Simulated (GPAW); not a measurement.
**Optical spectrum of KS3Br (model structure), level by level**

How far do the settings move the optical read-outs of KS3Br (model structure)? The structure is a model built here, which may or may not match a known phase. It was built so: All Cl replaced by Br and O replaced by S in the R3m structure of KClO3. The cell given below was relaxed beforehand with the unnamed code.

Main program and level: GPAW 26.7.0; DFT, LDA, plane-wave PAW (GPAW data sets), scalar-relativistic, RPA, optical limit.

**1. Starting point**

Symmetry: R3m, No. 160, trigonal system. The conventional cell has a = 7.137 Å, b = 7.137 Å, c = 9.401 Å, α = 90.00°, β = 90.00°, γ = 120.00°. Br has 3 S at 2.91 Å and 1 K at 3.06 Å nearest. Nearest to K lie 1 Br at 3.06 Å and 9 S at 3.12 to 3.67 Å. Nearest to S lie 2 S at 2.12 Å and 3 K at 3.12 to 3.67 Å. All Cl replaced by Br and O replaced by S in the R3m structure of KClO3. Farther neighbours and most contacts between anions are not listed.

**2. Ground state**

First the ground state: is it a metal or has it a gap?

This step: DFT, LDA, plane-wave PAW (GPAW data sets), scalar-relativistic, ground state (GPAW 26.7.0).

File gs.py:

```python
from ase import Atoms
from ase.dft.bandgap import bandgap
from gpaw import GPAW, PW, FermiDirac

atoms = Atoms(['Br', 'K', 'S', 'S', 'S'],
              cell=[[3.56844815, 2.06024450, 3.13351222],
                    [-3.56844815, 2.06024450, 3.13351222],
                    [0.00000000, -4.12048900, 3.13351222]],
              scaled_positions=[[0.58119063, 0.58119063, 0.58119063],
                                [0.90672641, 0.90672641, 0.90672641],
                                [0.31150227, 0.31150227, 0.01404242],
                                [0.31150227, 0.01404242, 0.31150227],
                                [0.01404242, 0.31150227, 0.31150227]],
              pbc=[True, True, True])
atoms.calc = GPAW(mode=PW(400), xc='LDA', kpts={'size': (5, 5, 5), 'gamma': True},
                  occupations=FermiDirac(0.05), maxiter=150, txt='gs.txt')
print('energy (eV)', atoms.get_potential_energy())
print('Fermi level (eV)', atoms.calc.get_fermi_level())
print('valence electrons', atoms.calc.get_number_of_electrons())
print('gap (eV)', bandgap(atoms.calc, output=None)[0])
print('direct gap (eV)', bandgap(atoms.calc, direct=True, output=None)[0])
atoms.calc.write('gs.gpw')
```

Run with:

```sh
$ OMP_NUM_THREADS=1 python gs.py
```

Numbers of over 12 decimals in the logs are rounded to 6 here.

Log:

```text
__  _  _
 | _ |_)|_||  |
 |__||  | ||/\| - 26.7.0

Versions:
  Python: 3.12.14
  ASE:    3.29.0
  Numpy:  2.5.5
  Scipy:  1.18.1
  Libxc:  7.0.0

Input parameters:
  mode=PW(ecut=400.0),
  kpts=MonkhorstPack(size=(5, 5, 5), gamma=True),
  maxiter=150,
  occupations=Occupations(name='fermi-dirac', width=0.05, fixmagmom=False),
  xc=XC(name='LDA')

Diagonalizing LCAO Hamiltonian
Converting LCAO to pw mode

          K

[...]
|         19 |         5.253 |     0.000 |
|         20 |         6.281 |     0.000 |

Gap: 1.235 eV
Transition (v -> c):
  (s=0, k=14, n=16, [0.40, 0.40, -0.40]) -> (s=0, k=9, n=17, [0.40, 0.00, 0.00])
Direct/indirect transitions are different
Direct gap: 1.428 eV
Transition at: (s=0, k=9, n=16, [0.40, 0.00, 0.00])

--- standard output ---
energy (eV) -18.738251
Fermi level (eV) 2.980363
valence electrons 34.0
gap (eV) 1.234957
direct gap (eV) 1.427694
[key lines of the parts left out:]
Converged in 9 steps
Free energy:     -18.738252
dipole moment: (-0.000000, 0.000000, -14.499021)  # |e|*Ang
```

It took 16 s on 1 thread of Arm Neoverse V1, shared host; peak memory 0.17 GiB.

This step gave:

| Property | Result |
| --- | --- |
| energy | -18.74 eV |
| Fermi energy | 2.980 eV |
| gap on the k-mesh | 1.235 eV |
| direct gap on the mesh | 1.428 eV |
| electrons | 34 |

There is a gap, 1.23 eV on this mesh (points off the mesh can give less), so no carriers' term is needed.

**3. Bands for the response**

The response needs many more empty bands than the density does.

This step: DFT, LDA, plane-wave PAW (GPAW data sets), scalar-relativistic, bands at fixed density (GPAW 26.7.0).

File nscf.py:

```python
from ase.dft.bandgap import bandgap
from gpaw import GPAW, FermiDirac

calc = GPAW('gs.gpw').fixed_density(kpts={'size': (6, 6, 6), 'gamma': True}, nbands=47, convergence={'bands': 41},
                                    occupations=FermiDirac(0.001), txt='nscf.txt')
print('gap (eV)', bandgap(calc, output=None)[0])
print('direct gap (eV)', bandgap(calc, direct=True, output=None)[0])
calc.write('full.gpw', mode='all')
```

Run with:

```sh
$ OMP_NUM_THREADS=1 python nscf.py
```

Log:

```text
Diagonalizing LCAO Hamiltonian
Converting LCAO to pw mode
convergence criteria:
- Maximum integral of absolute [eigenst]ate change: 4e-08 eV^2 / valence electron
maximum number of iterations: 150

SCF iterations
|iter     |      energy | eigst |  dens |
|iter:   1||             | +3.04 |       |
|iter:   2||             | +1.78 |       |
|iter:   3||             | +0.95 |       |
[...]
|iter:  14||             | -6.90 |       |
|iter:  15||             | -7.35 |       |
|iter:  16||             | -7.68c|       |
SCF steps: 16
  __  _  _
 | _ |_)|_||  |
 |__||  | ||/\| - 26.7.0

Versions:
  Python: 3.12.14
  ASE:    3.29.0
  Numpy:  2.5.5
  Scipy:  1.18.1
  Libxc:  7.0.0

Input parameters:
  mode=PW(ecut=400.0),
  convergence={'bands': 41},
  gpts=array([24, 24, 24]),
  kpts=MonkhorstPack(size=(6, 6, 6), gamma=True),
  maxiter=150,
  nbands=47,
  occupations=Occupations(name='fermi-dirac', width=0.001, fixmagmom=False),
  parallel={},
  xc=XC(name='LDA')

--- standard output ---
gap (eV) 1.227656
direct gap (eV) 1.341792
```

Wall time 95 s (1 thread); peak memory 0.24 GiB.

Numbers from this step:

- gap on the k-mesh: 1.228 eV
- direct gap on the mesh: 1.342 eV

**4. Dielectric function, RPA**

Local fields let the induced charge screen the field inside the cell, which as a rule lowers ε, most along directions where the density is uneven.

This step: DFT, LDA, plane-wave PAW (GPAW data sets), scalar-relativistic, RPA, optical limit (GPAW 26.7.0).

File df.py:

```python
from gpaw.response.df import DielectricFunction

df = DielectricFunction('full.gpw', frequencies={'type': 'nonlinear', 'domega0': 0.03, 'omega2': 8},
                        ecut=50,
                        eta=0.2,
                        nbands=41,
                        txt='df.txt')
for direction in ['x', 'z']:
    df.get_dielectric_function(xc='RPA', direction=direction, filename=f'df_{direction}.csv')
```

Run with:

```sh
$ OMP_NUM_THREADS=1 python df.py
```

Log:

```text
Using integrator: PointIntegrator
NonLinearFrequencyDescriptor(from 0.000 to 43.870 eV, 448 points)
Nonperiodic BCs:  [False False False]
Using integrator: PointIntegrator
NonLinearFrequencyDescriptor(from 0.000 to 43.870 eV, 448 points)
Nonperiodic BCs:  [False False False]

Calculating chi0 body with:
    Ground state adapter containing:
    Number of spins: 1
    Number of kpoints: 216
    Number of irreducible kpoints: 32
    Number of completely occupied states: 17
    Number of partially occupied states: 17

    Linear response parametrization:
    q_c: [0.0, 0.0, 0.0]
[...]
Calculating chi0 optical extensions with:
    Ground state adapter containing:
    Number of spins: 1
    Number of kpoints: 216
    Number of irreducible kpoints: 32
    Number of completely occupied states: 17
    Number of partially occupied states: 17

    Linear response parametrization:
    Number of frequency points: 448
    Planewave cutoff: 50.0
    Number of bands: 41
    Number of planewaves: 99
    Broadening (eta): 0.2
Integrating chi0 head and wings.

Symmetries of q_c:
    Direct symmetries (Uq -> q): 6
    Indirect symmetries (TUq -> q): 6
In total 12 allowed symmetries.

32 groups of equivalent kpoints. 85.185185% reduction.

Integral kind: spectral function wings
```

Elapsed: 14 s, on 1 thread; peak memory 0.46 GiB.

This step gave:

| Item | Value |
| --- | --- |
| electronic dielectric constant ε∞, mean over x, y and z (by symmetry where fewer were run) | 4.887 |
| main peak of Im epsilon, first axis | 3.775 eV |

Values under the direct gap are tails of Lorentzian lines. Table of Im ε by photon energy; read off at these points:

```tsv
photon energy (eV)	E ∥ x	E ∥ z
0.00	0	0
0.50	0.0760	0.0168
1.00	0.196	0.0487
1.50	0.596	0.229
2.00	1.60	0.321
2.50	3.85	0.460
3.00	4.89	0.516
3.50	6.46	0.523
3.76	8.65	0.696
4.00	7.69	0.911
4.50	5.15	0.447
5.00	1.96	0.441
5.50	1.61	0.549
6.00	1.98	1.22
6.50	2.82	2.11
7.00	3.17	2.86
7.50	2.61	3.60
7.67	2.38	3.82
8.00	2.11	3.31
8.50	2.06	2.68
9.00	1.65	2.17
9.50	2.19	2.22
10.00	2.66	1.99
10.50	2.22	1.66
11.00	2.10	2.08
11.50	1.95	1.92
12.00	1.63	1.80
```

**5. Long-range kernel, α = 0.35 with scissors of 1 eV**

The long-range kernel −α/q² adds an attraction of electron and hole with one typed parameter; it suits continuum excitons, not bound series.

This step: DFT, LDA, plane-wave PAW (GPAW data sets), scalar-relativistic, linear-response TDDFT with the long-range kernel, α = 0.35, optical limit (GPAW 26.7.0).

File df.py:

```python
from gpaw.response.df import DielectricFunction

df = DielectricFunction('full.gpw', frequencies={'type': 'nonlinear', 'domega0': 0.03, 'omega2': 8},
                        ecut=50,
                        eta=0.2,
                        nbands=41,
                        eshift=1,
                        txt='df.txt')
for direction in ['x']:
    df.get_dielectric_function(xc='LR0.35', direction=direction, filename=f'df_{direction}.csv')
```

Run with:

```sh
$ OMP_NUM_THREADS=1 python df.py
```

Log:

```text
Using integrator: PointIntegrator
NonLinearFrequencyDescriptor(from 0.000 to 43.870 eV, 448 points)
Nonperiodic BCs:  [False False False]
Using integrator: PointIntegrator
NonLinearFrequencyDescriptor(from 0.000 to 43.870 eV, 448 points)
Nonperiodic BCs:  [False False False]

Calculating chi0 body with:
    Ground state adapter containing:
    Number of spins: 1
    Number of kpoints: 216
    Number of irreducible kpoints: 32
    Number of completely occupied states: 17
    Number of partially occupied states: 17

    Linear response parametrization:
    q_c: [0.0, 0.0, 0.0]
[...]
Calculating chi0 optical extensions with:
    Ground state adapter containing:
    Number of spins: 1
    Number of kpoints: 216
    Number of irreducible kpoints: 32
    Number of completely occupied states: 17
    Number of partially occupied states: 17

    Linear response parametrization:
    Number of frequency points: 448
    Planewave cutoff: 50.0
    Number of bands: 41
    Number of planewaves: 99
    Broadening (eta): 0.2
Integrating chi0 head and wings.

Symmetries of q_c:
    Direct symmetries (Uq -> q): 6
    Indirect symmetries (TUq -> q): 6
In total 12 allowed symmetries.

32 groups of equivalent kpoints. 85.185185% reduction.

Integral kind: spectral function wings
```

Elapsed: 13 s, on 1 thread; peak memory 0.46 GiB.

Read-outs, printed or worked out from the files:

- electronic dielectric constant ε∞ along x: 5.442
- main peak of Im epsilon, first axis: 4.677 eV

The runs together. Table of Im ε by photon energy; read off at these points:

```tsv
photon energy (eV)	base run	long-range kernel, α = 0.35 with scissors of 1 eV
0.00	0	0
0.50	0.0760	0.0399
1.00	0.196	0.0885
1.50	0.596	0.162
2.00	1.60	0.310
2.50	3.85	0.871
3.00	4.89	2.37
3.50	6.46	5.91
3.76	8.65	6.77
4.00	7.69	6.41
4.50	5.15	8.66
4.70	3.32	9.93
5.00	1.96	7.62
5.50	1.61	4.50
6.00	1.98	1.86
6.50	2.82	1.65
7.00	3.17	2.12
7.50	2.61	3.02
8.00	2.11	3.27
8.50	2.06	2.59
9.00	1.65	2.12
9.50	2.19	2.08
10.00	2.66	1.69
10.50	2.22	2.30
11.00	2.10	2.70
11.50	1.95	2.20
12.00	1.63	2.08
```

ε∞ along x goes from 5.80 to 5.44 and the main peak goes from 3.78 to 4.68 eV, at about the same cost with the bands' step included (this step alone took 13 s, against 14 s). Kernel and scissors change together here, so their effects are mixed. The two runs hold different numbers of directions, so their times don't compare closely.

**6. One more variant**

In this try the input is made faulty on purpose, to show what that does.

This step: DFT, LDA, plane-wave PAW (GPAW data sets), scalar-relativistic, RPA, optical limit (GPAW 26.7.0).

File df.py:

```python
from gpaw.response.df import DielectricFunction

df = DielectricFunction('full.gpw', frequencies={'type': 'nonlinear', 'domega0': 0.03, 'omega2': 8},
                        ecut=50,
                        eta=0.2,
                        nbands=101,
                        txt='df.txt')
for direction in ['x']:
    df.get_dielectric_function(xc='RPA', direction=direction, filename=f'df_{direction}.csv')
```

Run with:

```sh
$ OMP_NUM_THREADS=1 python df.py
```

Log:

```text

--- standard output ---
[traceback left out]
AssertionError: (101, 47)
```

The job ended after 1.1 s (1 thread; peak memory 0.12 GiB).

The run ended with an error.

The fault put into the input: more bands than the ground-state file holds.

The base run's input doesn't have this fault.

**7. Bootstrap kernel with scissors of 0.5 eV**

The bootstrap kernel takes its long-range strength from the dielectric function itself, with no typed parameter.

This step: DFT, LDA, plane-wave PAW (GPAW data sets), scalar-relativistic, linear-response TDDFT with the bootstrap kernel, optical limit (GPAW 26.7.0).

File df.py:

```python
from gpaw.response.df import DielectricFunction

df = DielectricFunction('full.gpw', frequencies={'type': 'nonlinear', 'domega0': 0.03, 'omega2': 8},
                        ecut=50,
                        eta=0.2,
                        nbands=41,
                        eshift=0.5,
                        txt='df.txt')
for direction in ['x']:
    df.get_dielectric_function(xc='Bootstrap', direction=direction, filename=f'df_{direction}.csv')
```

Run with:

```sh
$ OMP_NUM_THREADS=1 python df.py
```

Log:

```text
Using integrator: PointIntegrator
NonLinearFrequencyDescriptor(from 0.000 to 43.870 eV, 448 points)
Nonperiodic BCs:  [False False False]
Using integrator: PointIntegrator
NonLinearFrequencyDescriptor(from 0.000 to 43.870 eV, 448 points)
Nonperiodic BCs:  [False False False]

Calculating chi0 body with:
    Ground state adapter containing:
    Number of spins: 1
    Number of kpoints: 216
    Number of irreducible kpoints: 32
    Number of completely occupied states: 17
    Number of partially occupied states: 17

    Linear response parametrization:
    q_c: [0.0, 0.0, 0.0]
[...]
Calculating chi0 optical extensions with:
    Ground state adapter containing:
    Number of spins: 1
    Number of kpoints: 216
    Number of irreducible kpoints: 32
    Number of completely occupied states: 17
    Number of partially occupied states: 17

    Linear response parametrization:
    Number of frequency points: 448
    Planewave cutoff: 50.0
    Number of bands: 41
    Number of planewaves: 99
    Broadening (eta): 0.2
Integrating chi0 head and wings.

Symmetries of q_c:
    Direct symmetries (Uq -> q): 6
    Indirect symmetries (TUq -> q): 6
In total 12 allowed symmetries.

32 groups of equivalent kpoints. 85.185185% reduction.

Integral kind: spectral function wings
```

Elapsed: 13 s, on 1 thread; peak memory 0.46 GiB.

This step gave:

- electronic dielectric constant ε∞ along x: 5.968
- main peak of Im epsilon, first axis: 4.171 eV

The runs together. Table of Im ε by photon energy; read off at these points:

```tsv
photon energy (eV)	base run	bootstrap kernel with scissors of 0.5 eV
0.00	0	0
0.50	0.0760	0.0617
1.00	0.196	0.144
1.50	0.596	0.301
2.00	1.60	0.883
2.50	3.85	2.44
3.00	4.89	6.09
3.50	6.46	6.52
3.76	8.65	6.49
4.00	7.69	8.81
4.16	7.22	10.0
4.50	5.15	7.60
5.00	1.96	4.46
5.50	1.61	1.85
6.00	1.98	1.66
6.50	2.82	2.13
7.00	3.17	3.03
7.50	2.61	3.27
8.00	2.11	2.58
8.50	2.06	2.11
9.00	1.65	2.07
9.50	2.19	1.69
10.00	2.66	2.31
10.50	2.22	2.68
11.00	2.10	2.18
11.50	1.95	2.06
12.00	1.63	1.89
```

ε∞ along x goes from 5.80 to 5.97 and the main peak goes from 3.78 to 4.17 eV, at about the same cost with the bands' step included (this step alone took 13 s, against 14 s). Kernel and scissors change together here, so their effects are mixed. The two runs hold different numbers of directions, so their times don't compare closely.

**8. Fewer bands**

Transitions reach only as high as the empty bands summed, and the bands left out also lower the static response.

This step: DFT, LDA, plane-wave PAW (GPAW data sets), scalar-relativistic, RPA, optical limit (GPAW 26.7.0).

File df.py:

```python
from gpaw.response.df import DielectricFunction

df = DielectricFunction('full.gpw', frequencies={'type': 'nonlinear', 'domega0': 0.03, 'omega2': 8},
                        ecut=50,
                        eta=0.2,
                        nbands=25,
                        txt='df.txt')
for direction in ['x']:
    df.get_dielectric_function(xc='RPA', direction=direction, filename=f'df_{direction}.csv')
```

Run with:

```sh
$ OMP_NUM_THREADS=1 python df.py
```

Log:

```text
Using integrator: PointIntegrator
NonLinearFrequencyDescriptor(from 0.000 to 36.748 eV, 423 points)
Nonperiodic BCs:  [False False False]
Using integrator: PointIntegrator
NonLinearFrequencyDescriptor(from 0.000 to 36.748 eV, 423 points)
Nonperiodic BCs:  [False False False]

Calculating chi0 body with:
    Ground state adapter containing:
    Number of spins: 1
    Number of kpoints: 216
    Number of irreducible kpoints: 32
    Number of completely occupied states: 17
    Number of partially occupied states: 17

    Linear response parametrization:
    q_c: [0.0, 0.0, 0.0]
[...]
Calculating chi0 optical extensions with:
    Ground state adapter containing:
    Number of spins: 1
    Number of kpoints: 216
    Number of irreducible kpoints: 32
    Number of completely occupied states: 17
    Number of partially occupied states: 17

    Linear response parametrization:
    Number of frequency points: 423
    Planewave cutoff: 50.0
    Number of bands: 25
    Number of planewaves: 99
    Broadening (eta): 0.2
Integrating chi0 head and wings.

Symmetries of q_c:
    Direct symmetries (Uq -> q): 6
    Indirect symmetries (TUq -> q): 6
In total 12 allowed symmetries.

32 groups of equivalent kpoints. 85.185185% reduction.

Integral kind: spectral function wings
```

Elapsed: 7.7 s, on 1 thread; peak memory 0.44 GiB.

This step gave:

| Quantity | Value |
| --- | --- |
| electronic dielectric constant ε∞ along x | 5.472 |

The runs together. Im ε against photon energy; read off at these points:

```tsv
photon energy (eV)	base run	fewer bands
0.00	0	0
0.50	0.0760	0.0761
1.00	0.196	0.196
1.50	0.596	0.597
2.00	1.60	1.61
2.50	3.85	3.84
3.00	4.89	4.92
3.50	6.46	6.42
3.76	8.65	8.66
4.00	7.69	-
4.50	5.15	-
5.00	1.96	-
5.50	1.61	-
6.00	1.98	-
6.50	2.82	-
7.00	3.17	-
7.50	2.61	-
8.00	2.11	-
8.50	2.06	-
9.00	1.65	-
9.50	2.19	-
10.00	2.66	-
10.50	2.22	-
11.00	2.10	-
11.50	1.95	-
12.00	1.63	-
```

ε∞ along x goes from 5.80 to 5.47, at about the same cost with the bands' step included (this step alone took 7.7 s, against 14 s). The two runs hold different numbers of directions, so their times don't compare closely.

**9. Runs side by side**

Missteps, static runs and runs along another axis are left out of this table.

Times include the step that made the bands; memory is that of the last step alone.

Times are for 1 thread of Arm Neoverse V1, shared host. The series side by side:

```tsv
no.	run	electronic dielectric constant ε∞ along x	time	memory (GiB)
1	dielectric function, RPA	5.803	1.8 min	0.46
2	long-range kernel, α = 0.35 with scissors of 1 eV	5.442	1.8 min	0.46
3	bootstrap kernel with scissors of 0.5 eV	5.968	1.8 min	0.46
4	fewer bands	5.472	1.7 min	0.44
```

**10. Outcome**

| Property | Result |
| --- | --- |
| electronic dielectric constant ε∞, mean over x, y and z (by symmetry where fewer were run) (RPA) | 4.89 |
| main peak of Im epsilon, first axis | 3.78 eV |

In words: ε∞, missteps apart, moves most in “long-range kernel, α = 0.35 with scissors of 1 eV, E ∥ x” (-6 %), “fewer bands, E ∥ x” (-6 %) and “bootstrap kernel with scissors of 0.5 eV, E ∥ x” (+3 %). On the mesh the gap is 1.23 eV and the least direct gap 1.34 eV, so on this mesh the band edges lie at different points. Across the runs of step 9 the electronic dielectric constant ε∞ along x runs from 5.44 (long-range kernel, α = 0.35 with scissors of 1 eV) to 5.97 (bootstrap kernel with scissors of 0.5 eV). In the base spectrum excitons and phonon-assisted transitions are missing; LDA gaps are as a rule too small, which pulls the onset down and ε∞ up. Long-range and bootstrap kernels model the attraction of electron and hole only roughly. The sum runs over mesh points, so small or evenly spaced maxima can still be ripples of the mesh. The curves end at 12 eV, about where the summed bands run out. Besides steps told in other documents, this task had 1 run with a known fault of program or setting; those not told in a step above aren't shown.

[Machine, clock and banner lines and Python warnings are left out of the logs.]

[Logs are printed without paths, hosts, clocks, repeated set-up lines and the standing remarks that a program may print on its own settings, such as how far it seeks lower states.]

[Hosts, paths, dates, database ids (printed as entryN), source tags and the programs' standing remarks are cut or masked in the printed files.]
